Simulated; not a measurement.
# NaGaSi2O6 (C2/c): the host for defect calculations, part 4 of 4

Aim: the runs on the perfect crystal NaGaSi2O6 (C2/c) that a defect calculation needs first.

Plane-wave PAW DFT, PBEsol; relaxation of the host's cell and atoms; PAW set soft_1 (the session's first sound run).

So far. Step 3 (Dielectric tensors of the host): The principal values of the electronic dielectric tensor are 3.09, 3.09 and 3.12. The principal values of the static dielectric tensor are 7.91, 7.97 and 8.47.

## Step 7: Defect free supercell relaxed from displaced atoms

This step: plane-wave PAW DFT, PBEsol; relaxation of the defect-free supercell from random displacements, a test of the host's stability; PAW set soft_1.

pristine.rattled/input.yaml reads:

```yaml
crystal:
  lattice:
    - [4.7994392925, -4.358968134, 0.0080731487]
    - [4.7994392925, 4.358968134, 0.0080731487]
    - [-3.2362660724, 0.0, 10.0712826212]
  atoms:
    - { symbol: Na, position: [0.3001833713, 0.6998166287, 0.125] }
    - { symbol: Na, position: [0.6998166287, 0.3001833713, 0.375] }
    - { symbol: Ga, position: [0.9021128386, 0.0978871614, 0.125] }
    - { symbol: Ga, position: [0.0978871614, 0.9021128386, 0.375] }
    - { symbol: Si, position: [0.1991791802, 0.3822888168, 0.3652135993] }
    - { symbol: Si, position: [0.8008208198, 0.6177111832, 0.1347864007] }
    - { symbol: Si, position: [0.6177111832, 0.8008208198, 0.3847864007] }
    - { symbol: Si, position: [0.3822888168, 0.1991791802, 0.1152135993] }
    - { symbol: O, position: [0.6368127716, 0.6568295987, 0.4968328358] }
    - { symbol: O, position: [0.3431704013, 0.3631872284, 0.2531671642] }
    - { symbol: O, position: [0.3631872284, 0.3431704013, 0.0031671642] }
    - { symbol: O, position: [0.6568295987, 0.6368127716, 0.2468328358] }
    - { symbol: O, position: [0.3817026506, 0.9016666629, 0.3487811942] }
    - { symbol: O, position: [0.0983333371, 0.6182973494, 0.4012188058] }
    - { symbol: O, position: [0.6182973494, 0.0983333371, 0.1512188058] }
    - { symbol: O, position: [0.9016666629, 0.3817026506, 0.0987811942] }
    - { symbol: O, position: [0.9674506137, 0.8101023123, 0.1832069766] }
    - { symbol: O, position: [0.1898976877, 0.0325493863, 0.0667930234] }
    - { symbol: O, position: [0.0325493863, 0.1898976877, 0.3167930234] }
    - { symbol: O, position: [0.8101023123, 0.9674506137, 0.4332069766] }
    - { symbol: Na, position: [0.3001833713, 0.6998166287, 0.625] }
    - { symbol: Na, position: [0.6998166287, 0.3001833713, 0.875] }
    - { symbol: Ga, position: [0.9021128386, 0.0978871614, 0.625] }
    - { symbol: Ga, position: [0.0978871614, 0.9021128386, 0.875] }
    - { symbol: Si, position: [0.1991791802, 0.3822888168, 0.8652135993] }
    - { symbol: Si, position: [0.8008208198, 0.6177111832, 0.6347864007] }
    - { symbol: Si, position: [0.6177111832, 0.8008208198, 0.8847864007] }
    - { symbol: Si, position: [0.3822888168, 0.1991791802, 0.6152135993] }
    - { symbol: O, position: [0.6368127716, 0.6568295987, 0.9968328358] }
    - { symbol: O, position: [0.3431704013, 0.3631872284, 0.7531671642] }
    - { symbol: O, position: [0.3631872284, 0.3431704013, 0.5031671642] }
    - { symbol: O, position: [0.6568295987, 0.6368127716, 0.7468328358] }
    - { symbol: O, position: [0.3817026506, 0.9016666629, 0.8487811942] }
    - { symbol: O, position: [0.0983333371, 0.6182973494, 0.9012188058] }
    - { symbol: O, position: [0.6182973494, 0.0983333371, 0.6512188058] }
    - { symbol: O, position: [0.9016666629, 0.3817026506, 0.5987811942] }
    - { symbol: O, position: [0.9674506137, 0.8101023123, 0.6832069766] }
    - { symbol: O, position: [0.1898976877, 0.0325493863, 0.5667930234] }
    - { symbol: O, position: [0.0325493863, 0.1898976877, 0.8167930234] }
    - { symbol: O, position: [0.8101023123, 0.9674506137, 0.9332069766] }
basis:
  ecutwfc: 420
  xc_grid: 2
hamiltonian:
  xc: pbesol
  pseudopotentials: { kind: paw, paw: { folder: soft_1 }, xc_functional: pbe }
kpoints:
  mp_grid: { grid: [1, 1, 1] }
scf:
  occupations: { method: fermi_dirac, width: 0.01 }
  max_iter: 80
output:
  forces: true
relax:
  f_tol: 0.01
  max_steps: 120
  random_displacement: { amplitude: 0.08, seed: 9139 }
checkpoint:
  write: "../pristine.rattled.run"
  compress: false
  write_wavefunctions: false
  write_every: 100000
```

Command:

```sh
> dft run input.yaml --threads 4 --pin off --max-ram 15073MiB --backend cpu --events-out ev --progress --plain --runs-dir out
```

Numbers of over 12 decimals in the logs are rounded to 6 here.

Output:

```text
[...]
Crystal: 40 atoms, lattice volume = 421.622 Å³
Basis set: ecut = 420 eV, 8229 PW (Γ), exchange–correlation on 90×90×144 points (8 copies of the dense FFT grid, shifted against one another)
Bands: 172, of which v1, the nominal top of the filled ones, is band 132 counted from 1 (131 counted from 0)
Symmetry: 1 space group operations
k-points: 1
[...]
SCF iter   1: F=—  HF=-39361.085735 eV  |F-HF|=—  |Δ(HF+E_count)|=         —  Δρ=1.19e-1  dr2=4.62e1  ethr=3.10e-3  ⟨swp⟩=6.0  Hψ=734  notcnv=0  defer=5
[...]
SCF iter   9: F=-39344.774472 eV  HF=-39344.774474 eV  |F-HF|=2.41e-6  |Δ(HF+E_count)|=   1.97e-6  Δρ=1.79e-5  dr2=7.49e-7  ethr=9.47e-10  ⟨swp⟩=4.0  Hψ=531  notcnv=0
SCF 1 converged in 9 iterations: F = -39344.774472 eV  dr2 = 7.49e-7
[...]
relax step   1: F+E_penalty+E_count = -39344.77447207 eV  Δ(F+E_penalty+E_count) = +0.000e0 eV  max|allowed force component| = 5.791e0 eV/Å  Δτ_max = 0.0000 Å  (9 SCF iters, dr2 threshold 2.50e-6 eV, accepted)
[...]
relax step   2: F+E_penalty+E_count = -39346.57429426 eV  Δ(F+E_penalty+E_count) = -1.800e0 eV  max|allowed force component| = 3.367e0 eV/Å  Δτ_max = 0.0598 Å  (6 SCF iters, dr2 threshold 1.00e-4 eV, accepted)
relax step   3: F+E_penalty+E_count = -39347.75783897 eV  Δ(F+E_penalty+E_count) = -1.184e0 eV  max|allowed force component| = 2.383e-1 eV/Å  Δτ_max = 0.0815 Å  (6 SCF iters, dr2 threshold 1.00e-4 eV, accepted)
relax step   4: F+E_penalty+E_count = -39347.77461395 eV  Δ(F+E_penalty+E_count) = -1.677e-2 eV  max|allowed force component| = 3.491e-2 eV/Å  Δτ_max = 0.0371 Å  (6 SCF iters, dr2 threshold 3.55e-6 eV, accepted)
relax step   5: F+E_penalty+E_count = -39347.77593463 eV  Δ(F+E_penalty+E_count) = -1.321e-3 eV  max|allowed force component| = 1.545e-2 eV/Å  Δτ_max = 0.0098 Å  (6 SCF iters, accepted)
SCF iter   1: F=—  HF=-39347.775642 eV  |F-HF|=—  |Δ(HF+E_count)|=         —  Δρ=1.36e-4  dr2=4.16e-5  ethr=1.73e-7  ⟨swp⟩=2.0  Hψ=326  notcnv=0  defer=36
[...]
SCF iter   4: F=-39347.775976 eV  HF=-39347.775976 eV  |F-HF|=7.12e-9  |Δ(HF+E_count)|=   3.39e-7  Δρ=5.90e-6  dr2=9.59e-8  ethr=3.79e-11  ⟨swp⟩=3.0  Hψ=680  notcnv=0
SCF 6 converged in 4 iterations: F = -39347.775976 eV  dr2 = 9.59e-8
relax step   6: F+E_penalty+E_count = -39347.77597632 eV  Δ(F+E_penalty+E_count) = -4.168e-5 eV  max|allowed force component| = 1.313e-3 eV/Å  Δτ_max = 0.0013 Å  (4 SCF iters, accepted)
SCF converged after 4 iterations
Free energy (F): -39347.775976 eV
[...]
Internal energy: -39347.775976 eV  (E = F + TS)
E sigma→0 (E₀):  -39347.775976 eV
Fermi energy:    7.781978 eV
[...]
--- Forces (eV/Å), atoms counted from 1 ---
  atom   1  Na    -0.00005510    -0.00043381    -0.00001839
  atom   2  Na     0.00007286     0.00027606    -0.00010971
  atom   3  Ga    -0.00059039     0.00131794     0.00014555
  atom   4  Ga    -0.00000320    -0.00100319    -0.00000970
  atom   5  Si     0.00051625     0.00021098    -0.00080814
  atom   6  Si    -0.00031413     0.00016646     0.00060736
  atom   7  Si    -0.00045003     0.00022465     0.00073042
  atom   8  Si     0.00040696    -0.00022072    -0.00105522
  atom   9  O     -0.00050005    -0.00014808    -0.00044906
  atom  10  O      0.00038628    -0.00026336     0.00055832
  atom  11  O      0.00044529     0.00002225     0.00042424
  atom  12  O     -0.00031205    -0.00004847    -0.00068748
  atom  13  O      0.00012805    -0.00005405    -0.00020736
  atom  14  O     -0.00001701    -0.00021903     0.00012631
  atom  15  O     -0.00000226     0.00034940    -0.00004208
  atom  16  O      0.00004851     0.00009690     0.00001845
  atom  17  O     -0.00038620    -0.00027033    -0.00047011
  atom  18  O      0.00019430    -0.00067724     0.00039731
  atom  19  O      0.00028246     0.00027528     0.00045417
  atom  20  O     -0.00037942     0.00043593    -0.00062092
  atom  21  Na     0.00000233    -0.00029730     0.00001924
  atom  22  Na    -0.00003479     0.00051741     0.00013015
  atom  23  Ga    -0.00002520     0.00071030     0.00030273
  atom  24  Ga    -0.00011009    -0.00086767    -0.00048746
  atom  25  Si     0.00047004    -0.00004904    -0.00073381
  atom  26  Si    -0.00037088    -0.00019304     0.00093402
  atom  27  Si    -0.00047357     0.00016988     0.00071605
  atom  28  Si     0.00060218     0.00008603    -0.00090193
  atom  29  O     -0.00049746    -0.00014217    -0.00007837
  atom  30  O      0.00035441    -0.00021453     0.00061751
  atom  31  O      0.00044351     0.00015192     0.00042206
  atom  32  O     -0.00045481     0.00014223    -0.00045941
  atom  33  O     -0.00010602     0.00016997    -0.00007115
  atom  34  O      0.00005519    -0.00012275     0.00003229
  atom  35  O      0.00014704    -0.00008145     0.00020608
  atom  36  O      0.00016834     0.00024608     0.00006961
  atom  37  O     -0.00022053    -0.00040395    -0.00019563
  atom  38  O     -0.00008874    -0.00028015     0.00055465
  atom  39  O      0.00030576     0.00030253     0.00046072
  atom  40  O     -0.00001454     0.00031528    -0.00035806
  max |Σ_I F_I| component: 3.77e-4 eV/Å
--- Relaxed structure (6 steps of the walk, 6 accepted, 0 SCFs on fresh bases) ---
  F+E_penalty+E_count = -39347.77597632 eV   max|allowed force component| = 1.313e-3 eV/Å
  atoms:
    - { symbol: Na, position: [0.301443, 0.698604, 0.125015] }
    - { symbol: Na, position: [0.699809, 0.300233, 0.375014] }
    - { symbol: Ga, position: [0.902673, 0.097374, 0.125012] }
    - { symbol: Ga, position: [0.098586, 0.901455, 0.375014] }
    - { symbol: Si, position: [0.199448, 0.381450, 0.363064] }
    - { symbol: Si, position: [0.801807, 0.617376, 0.136962] }
    - { symbol: Si, position: [0.618593, 0.800592, 0.386962] }
    - { symbol: Si, position: [0.382666, 0.198242, 0.113067] }
    - { symbol: O, position: [0.637090, 0.658451, 0.499862] }
    - { symbol: O, position: [0.341588, 0.362959, 0.250162] }
    - { symbol: O, position: [0.364165, 0.340379, 0.000162] }
    - { symbol: O, position: [0.659663, 0.635880, 0.249863] }
    - { symbol: O, position: [0.382285, 0.899409, 0.349621] }
    - { symbol: O, position: [0.100625, 0.617756, 0.400406] }
    - { symbol: O, position: [0.618972, 0.099419, 0.150410] }
    - { symbol: O, position: [0.900624, 0.381070, 0.099618] }
    - { symbol: O, position: [0.967672, 0.810637, 0.184345] }
    - { symbol: O, position: [0.189403, 0.032381, 0.065682] }
    - { symbol: O, position: [0.033586, 0.188189, 0.315680] }
    - { symbol: O, position: [0.811853, 0.966456, 0.434346] }
    - { symbol: Na, position: [0.301442, 0.698593, 0.625013] }
    - { symbol: Na, position: [0.699814, 0.300222, 0.875010] }
    - { symbol: Ga, position: [0.902663, 0.097376, 0.625012] }
    - { symbol: Ga, position: [0.098593, 0.901452, 0.875016] }
    - { symbol: Si, position: [0.199449, 0.381450, 0.863064] }
    - { symbol: Si, position: [0.801805, 0.617378, 0.636959] }
    - { symbol: Si, position: [0.618597, 0.800585, 0.886960] }
    - { symbol: Si, position: [0.382660, 0.198237, 0.613064] }
    - { symbol: O, position: [0.637097, 0.658443, 0.999860] }
    - { symbol: O, position: [0.341585, 0.362956, 0.750160] }
    - { symbol: O, position: [0.364164, 0.340378, 0.500162] }
    - { symbol: O, position: [0.659667, 0.635873, 0.749861] }
    - { symbol: O, position: [0.382290, 0.899403, 0.849619] }
    - { symbol: O, position: [0.100630, 0.617756, 0.900410] }
    - { symbol: O, position: [0.618965, 0.099417, 0.650406] }
    - { symbol: O, position: [0.900620, 0.381069, 0.599614] }
    - { symbol: O, position: [0.967668, 0.810639, 0.684344] }
    - { symbol: O, position: [0.189402, 0.032375, 0.565679] }
    - { symbol: O, position: [0.033587, 0.188188, 0.815680] }
    - { symbol: O, position: [0.811854, 0.966451, 0.934344] }
```

Wall time 10 s (4 threads of Arm Neoverse V1, shared host); peak memory 0.57 GiB; 37 s of CPU time.

Relaxation path:

```tsv
step	energy less that of the first step (eV)	largest force component (eV/Å)
1	0.0000	5.7913
2	-1.7998	3.3671
3	-2.9834	0.2383
4	-3.0001	0.0349
5	-3.0015	0.0154
6	-3.0015	0.0013
```

The atoms that moved most (Å, from the sites as typed, ahead of the random displacement, the mean shift of all atoms taken out):

```tsv
atom	dx	dy	dz	length
O30	0.001	0.011	-0.030	0.032
O10	0.001	0.011	-0.030	0.032
O31	0.001	-0.011	-0.030	0.032
O11	0.001	-0.011	-0.030	0.032
O32	-0.001	-0.011	0.030	0.032
O9	-0.001	0.011	0.030	0.032
O12	-0.001	-0.011	0.030	0.032
O29	-0.001	0.011	0.030	0.032
```

The relaxed structure:

```xyz
40
Lattice="4.7994 -4.3590 0.0081 4.7994 4.3590 0.0081 -3.2363 0.0000 10.0713" Properties=species:S:1:pos:R:3 pbc="T T T"
Na    4.3951    1.7312    1.2671
Na    3.5860   -1.7417    3.7849
Ga    4.3951   -3.5103    1.2671
Ga    3.5860    3.4997    3.7849
Si    1.6130    0.7933    3.6612
Si    6.3680   -0.8039    1.3908
Si    5.5590    0.7933    3.9087
Si    2.4221   -0.8039    1.1434
O     4.6002    0.0931    5.0447
O     2.5718    0.0932    2.5251
O     3.3809   -0.1037    0.0073
O     5.4093   -0.1037    2.5269
O     5.0199    2.2541    3.5315
O     2.1520    2.2542    4.0384
O     2.9611   -2.2647    1.5206
O     5.8290   -2.2647    1.0136
O     7.9383   -0.6845    1.8709
O     0.8519   -0.6845    0.6633
O     0.0428    0.6739    3.1811
O     7.1292    0.6739    4.3888
Na    2.7769    1.7312    6.3028
Na    1.9678   -1.7418    8.8205
Ga    2.7769   -3.5102    6.3027
Ga    1.9679    3.4996    8.8206
Si   -0.0051    0.7933    8.6969
Si    4.7499   -0.8039    6.4265
Si    3.9408    0.7933    8.9443
Si    0.8039   -0.8039    6.1790
O     2.9821    0.0930   10.0803
O     0.9537    0.0932    7.5608
O     1.7628   -0.1037    5.0430
O     3.7911   -0.1037    7.5625
O     3.4018    2.2541    8.5671
O     0.5339    2.2541    9.0741
O     1.3429   -2.2647    6.5562
O     4.2109   -2.2647    6.0492
O     6.3202   -0.6845    6.9066
O    -0.7663   -0.6845    5.6989
O    -1.5754    0.6739    8.2167
O     5.5111    0.6739    9.4244
```

The relaxation ends 75 meV an atom lower than the displaced start, with a largest force component of 0.0013 eV/Å.

## Step 8: What came out

```
primitive cell vectors, lengths                                      : 6.483, 6.483, 5.289 Å
electronic dielectric constant                                       : principal values (3.09, 3.09, 3.12)
static dielectric constant                                           : principal values (7.91, 7.97, 8.47)
gap on the k-mesh of the response run (PBEsol)                       : 4.40 eV
supercell relaxed in its symmetry less the displaced and relaxed one : 0.000 eV
energy an atom at the zone centre alone less that on the dense mesh  : 0.008 eV
```

What this shows: Step 6: First to last step the energy falls by 0.019 eV; the largest move, 0.032 Å, is that of O31 and 7 other atoms alike. Step 7: The energy fell by 3.002 eV from the randomly displaced start; against the sites as typed, O30 ends farthest off, by 0.03 Å, once the mean shift is taken out. The displaced cell ends within 0.01 eV of the symmetric one relaxed in its symmetry, so no lower structure shows in this supercell. The k-mesh can miss the band edges, so this gap is an upper bound at this level. All at zero temperature.

[Logs are printed without paths, hosts, clocks, repeated set-up lines and the standing remarks that a program may print on its own settings, such as how far it seeks lower states.]

[Hosts, paths, dates, database ids (printed as entryN), source tags and the programs' standing remarks are cut or masked in the printed files.]

[Runs of the host that timed out are not shown.]

[For some hosts the program warned that the k-mesh of the response run may be too coarse for force constants and the static dielectric constant; such warnings are not always shown.]
